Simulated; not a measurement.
Two G0W0 runs on Diamond (Fd-3m, 2 atoms a cell).

```
C
1.0
     0.00000    1.78337    1.78337
     1.78337    0.00000    1.78337
     1.78337    1.78337    0.00000
C
2
Direct
  0.00000 0.00000 0.00000
  0.25000 0.25000 0.25000
```

The cell and positions come from the Crystallography Open Database and are kept as given unless a step says otherwise.

The first (start PBE, 6×6×6 mesh, 33 empty bands, screening to 120 eV, PAW set soft_1 files; 1 × NVIDIA H100 80GB HBM3 (shared by 6 runs) with 3 threads of AMD EPYC 7R13 (Zen 3), shared host) gave, on its mesh: starting gap 4.16 eV, G0W0 gap 5.39 eV, RPA ε∞ (mean) 6.01, 9.9 s.

The second changes start from PBE to LDA and mesh from 6×6×6 to 8×8×8. What does it give?

It gave: starting gap 4.11 eV, G0W0 gap 5.30 eV, RPA ε∞ (mean) 5.80, 14 s. The G0W0 gap moves by −0.09 eV, −0.05 eV from the start and −0.04 eV from the correction. Σc changes by −0.13 eV at the valence top and −0.01 eV at the conduction bottom, and Σx − Vxc between them by −0.16 eV.

Limits: not at the basis limit; coarse k mesh.

[Paths, hosts, dates, memory and timing lines, banners, echoed tables and standing remarks are left out of the program output.]

[Logs are printed without paths, hosts, clocks, repeated set-up lines and the standing remarks that a program may print on its own settings, such as how far it seeks lower states.]

[Runs of the session that timed out or met a known fault of the program may be left out.]

[Cells called generated may have been cut or substituted from an entry of the Crystallography Open Database or the Materials Project.]

[Hosts, paths, dates, database ids (printed as entryN), source tags and the programs' standing remarks are cut or masked in the printed files.]
